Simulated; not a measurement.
# The CdS/CdSe superlattice along [001]: levels across the interface, part 4 of 4

Aim: core levels and layer-resolved states across the CdS/CdSe superlattice along [001]. Spin–orbit coupling is left out of the bands throughout.

DFT, LDA, plane-wave PAW, default files, scalar-relativistic.

So far, gap on the k-mesh (eV): step 3 (layer-resolved bands, DOS and potential) 0.507.

## Step 5: An end member: CdSe

System of this step: CdSe. It takes space group I-4m2 (No. 119, tetragonal). Conventional cell: a = 4.288 Å, b = 4.288 Å, c = 5.928 Å, α = 90.00°, β = 90.00°, γ = 90.00°. Nearest to Cd lie 4 Se at 2.61 Å. Nearest to Se lie 4 Cd at 2.61 Å. Farther neighbours and most contacts between anions are not listed.

The pure end member fixes one end of the scale.

input.yaml reads:

```yaml
crystal:
  lattice:
    - [4.2876528406, 0.0, 0.0]
    - [0.0, 4.2876528406, 0.0]
    - [0.0, 0.0, 5.9277613926]
  atoms:
    - { symbol: Cd, position: [0.0, 0.0, 0.0] }
    - { symbol: Se, position: [0.5, 0.0, 0.25] }
    - { symbol: Cd, position: [0.5, 0.5, 0.5] }
    - { symbol: Se, position: [0.0, 0.5, 0.75] }
kpoints:
  mp_grid: { grid: [8, 8, 6] }
scf:
  occupations: { method: fermi_dirac, width: 0.02 }
  n_extra_bands: 8
hamiltonian:
  xc: lda
  pseudopotentials: { kind: paw }
output:
  forces: true
  stress: true
  write_potential: true
  volumetric_format: []
  dos:
    projected: true
    de: 0.05
    e_range: [-30, 12]
    nscf_kmesh: { grid: [10, 10, 8] }
```

Run with:

```sh
$ dft run input.yaml --threads 3 --pin off --max-ram 8192MiB --backend cpu --events-out ev --progress --plain --runs-dir out
```

Numbers of over 12 decimals in the logs are rounded to 6 here.

The program printed:

```text
[...]
Crystal: 4 atoms, lattice volume = 108.976 Å³
Basis set: ecut = 420 eV, 2115 PW (Γ)
Bands: 44, of which v1, the nominal top of the filled ones, is band 36 counted from 1 (35 counted from 0)
Symmetry: 16 space group operations
[...]
k-points: 60 of 384 (time reversal used)
[...]
SCF iter   1: F=—  HF=-27004.485631 eV  |F-HF|=—  |Δ(HF+E_count)|=         —  Δρ=7.15e-3  dr2=4.25e-2  ethr=1.77e-3  ⟨swp⟩=6.5  Hψ=9771  notcnv=0  defer=2
[...]
SCF iter   7: F=-27004.472310 eV  HF=-27004.472310 eV  |F-HF|=2.00e-8  |Δ(HF+E_count)|=   2.91e-7  Δρ=4.36e-6  dr2=2.61e-8  ethr=1.39e-10  ⟨swp⟩=12.5  Hψ=18238  notcnv=0
SCF 1 converged in 7 iterations: F = -27004.472310 eV  dr2 = 2.61e-8
  Residual-converged pass: ⟨swp⟩=1.0  Hψ=2881  notcnv=0  max |occ|·‖R‖ = 7.0e-9 eV (tolerance 1.0e-8 eV)  dr2=2.61e-8  dr2_onsite=1.20e-9  max |Δocc| = 4.3e-14
[...]
SCF converged after 7 iterations
Free energy (F): -27004.472310 eV
[...]
Internal energy: -27004.472309 eV  (E = F + TS)
E sigma→0 (E₀):  -27004.472310 eV
Entropy (-TS):   -0.000000 eV (-0.000 meV/atom)
Fermi energy:    7.845771 eV
[...]
--- Stress (GPa, compression-positive) ---
       -0.446570       0.000000       0.000000
        0.000000      -0.446570       0.000000
       -0.000000       0.000000      -0.041729
  P = ⅓ Tr σ = -0.3116 GPa (-3.116 kbar)
--- Band table (eV; the first three rows and the last of 60) ---
  k-point 0: bands = [... 32 lower, 5.5689, 7.6006, 7.6006, 7.6721, 8.0182, 10.4659, 11.1313, 13.4365, ... 4 higher]
  k-point 1: bands = [... 32 lower, 5.6814, 6.7916, 7.4238, 7.4238, 8.9622, 10.5774, 11.1956, 13.0354, ... 4 higher]
  k-point 2: bands = [... 32 lower, 5.9991, 5.9991, 6.9871, 6.9871, 10.0344, 10.8783, 11.2968, 12.2726, ... 4 higher]
  k-point 59: bands = [... 32 lower, 5.2180, 5.2180, 5.2517, 5.2517, 12.7362, 12.7362, 12.7592, 12.7592, ... 4 higher]
```

Run time: 24 s. Hardware: 3 threads of Intel Xeon at 2.80GHz (Skylake/Cascade Lake), shared host; peak memory 0.58 GiB; 48 s of CPU time.

This step gave:

```
free energy                                    : -27004.4723 eV
Fermi energy                                   : 7.846 eV
pressure                                       : -0.3116 GPa
gap on the k-mesh                              : 0.3461 eV
share of occupied states in no projected shell : 0.0111 of the occupied states in the window
```

This run's widths, added to any smearing of the DOS itself: Gaussian 0.2 eV, Lorentzian 0.05 eV. The intensity by binding energy, zero at the valence-band maximum; values in % of the maximum within 13 eV:

| binding energy (eV) | 21.2 eV | 150 eV | 1486.7 eV | 5950 eV |
| --- | --- | --- | --- | --- |
| -1 | 0.209 | 0.0546 | 0.0217 | 0.0402 |
| 0 | 2.37 | 0.557 | 0.181 | 0.354 |
| 1 | 59.1 | 13.8 | 4.22 | 8.58 |
| 2 | 57.2 | 13.9 | 4.07 | 8.79 |
| 3 | 7.99 | 2.86 | 0.819 | 2.30 |
| 4 | 25.9 | 9.40 | 2.53 | 7.76 |
| 5 | 0.673 | 0.242 | 0.121 | 0.234 |
| 6 | 0.294 | 0.143 | 0.187 | 0.222 |
| 7 | 2.02 | 1.57 | 2.42 | 2.79 |
| 8 | 83.1 | 41.0 | 80.2 | 81.1 |
| 9 | 0.363 | 0.213 | 0.360 | 0.390 |
| 10 | 0.117 | 0.108 | 0.113 | 0.158 |
| 11 | 0.0619 | 0.169 | 0.0757 | 0.191 |
| 12 | - | 1.66 | 0.339 | 1.66 |
| 13 | - | 2.81 | 0.517 | 2.81 |
| 14 | - | 0.148 | 0.0393 | 0.153 |

From the valence-band maximum. Planar mean, electrostatic potential against z:

z (Å), planar mean, electrostatic potential (eV) and a bar from the least value:
```
     0.00      -1.57 
     0.30      -1.21 ########
     0.59      -0.89 ###############
     0.89      -0.80 #################
     1.04      -0.52 #######################
     1.33      -0.22 #############################
     1.63      -0.22 #############################
     1.93      -0.52 #######################
     2.22      -0.94 ##############
     2.52      -0.95 #############
     2.82      -1.47 ##
     2.96      -1.57 
     3.26      -1.21 ########
     3.56      -0.89 ###############
     3.85      -0.80 #################
     4.15      -0.32 ###########################
     4.45      -0.18 ##############################
     4.74      -0.32 ###########################
     4.89      -0.52 #######################
     5.19      -0.94 ##############
     5.48      -0.95 #############
     5.78      -1.47 ##
```

Recipe: projected DOS times atomic cross section and asymmetry factor (linear light, 0° from the polarisation), occupied states only, Fermi edge at 300 K, a Lorentzian width of 0.05 eV growing by 0 eV per eV of binding energy, and a resolution of 0.2 eV. Curves are cut 10 eV under the photon energy, above any shell that the free atom's threshold puts out of reach, or at the lower edge of the window: 11.2 eV at 21.2 eV, 14.4 eV at 150 eV, 14.4 eV at 1486.7 eV and 14.4 eV at 5950 eV. Matrix elements of the solid and inelastic losses aren't modelled, nor non-dipole terms, which matter above 3 keV.

How the area divides among the shells (%):

| shell | 21.2 eV | 150 eV | 1486.7 eV | 5950 eV |
| --- | --- | --- | --- | --- |
| Cd 5s | 0.0 | 4.7 | 1.2 | 5.1 |
| Cd 4d | 22.3 | 25.5 | 78.3 | 48.1 |
| Se 4s | 0.0 | 35.8 | 8.2 | 30.0 |
| Se 4p | 77.5 | 33.8 | 12.2 | 16.6 |

## Step 6: Summary of results

* valence top of CdSe above that of CdS: +0.15 eV (mean potential over one period in the middle of each side, tied to the strained bulks)
* gaps of the strained bulks: CdS 0.68 eV, CdSe 0.35 eV

**Reading.** The valence top of CdSe above that of CdS comes to +0.15 eV. Step by step: the mean potential in the middle of the CdS side and of the CdSe side, each less its bulk's mean potential counted from that bulk's valence top, puts the two valence tops at -0.08 and +0.08 eV on the superlattice's scale. A full set of core levels wasn't obtained in this session. At 21.2 eV the valence spectrum has its highest listed peaks within 10.7 eV at 1.5 eV (Se 4p), 4.2 eV (Se 4p) and 7.8 eV (Cd 4d). At 1486.7 eV the valence spectrum has its highest listed peak within 13 eV at 7.7 eV (Cd 4d). The shell named is the one with most of the intensity, cross sections included, not always the one with most states there. In the main run, from 1486.7 eV towards hard X-rays the Se 4s share grows by 13 points, as its cross section falls more slowly with photon energy than those of the shells it gains on. Semilocal functionals put filled localised shells such as Cd 4d too near the top of the filled states. Spin–orbit coupling is left out, which matters for the heavy atoms here. The offset carries the semilocal error of both valence tops and lacks spin–orbit coupling, and each side is only a few planes thick. Semilocal gaps are too small as a rule.

[Logs are printed without paths, hosts, clocks, repeated set-up lines and the standing remarks that a program may print on its own settings, such as how far it seeks lower states.]

[Hosts, paths, dates, database ids (printed as entryN), source tags and the programs' standing remarks are cut or masked in the printed files.]

[Maps of the electrostatic potential energy from the program leave out the sawtooth potential of an applied field or a dipole correction, so their vacuum need not be flat; work functions include it.]
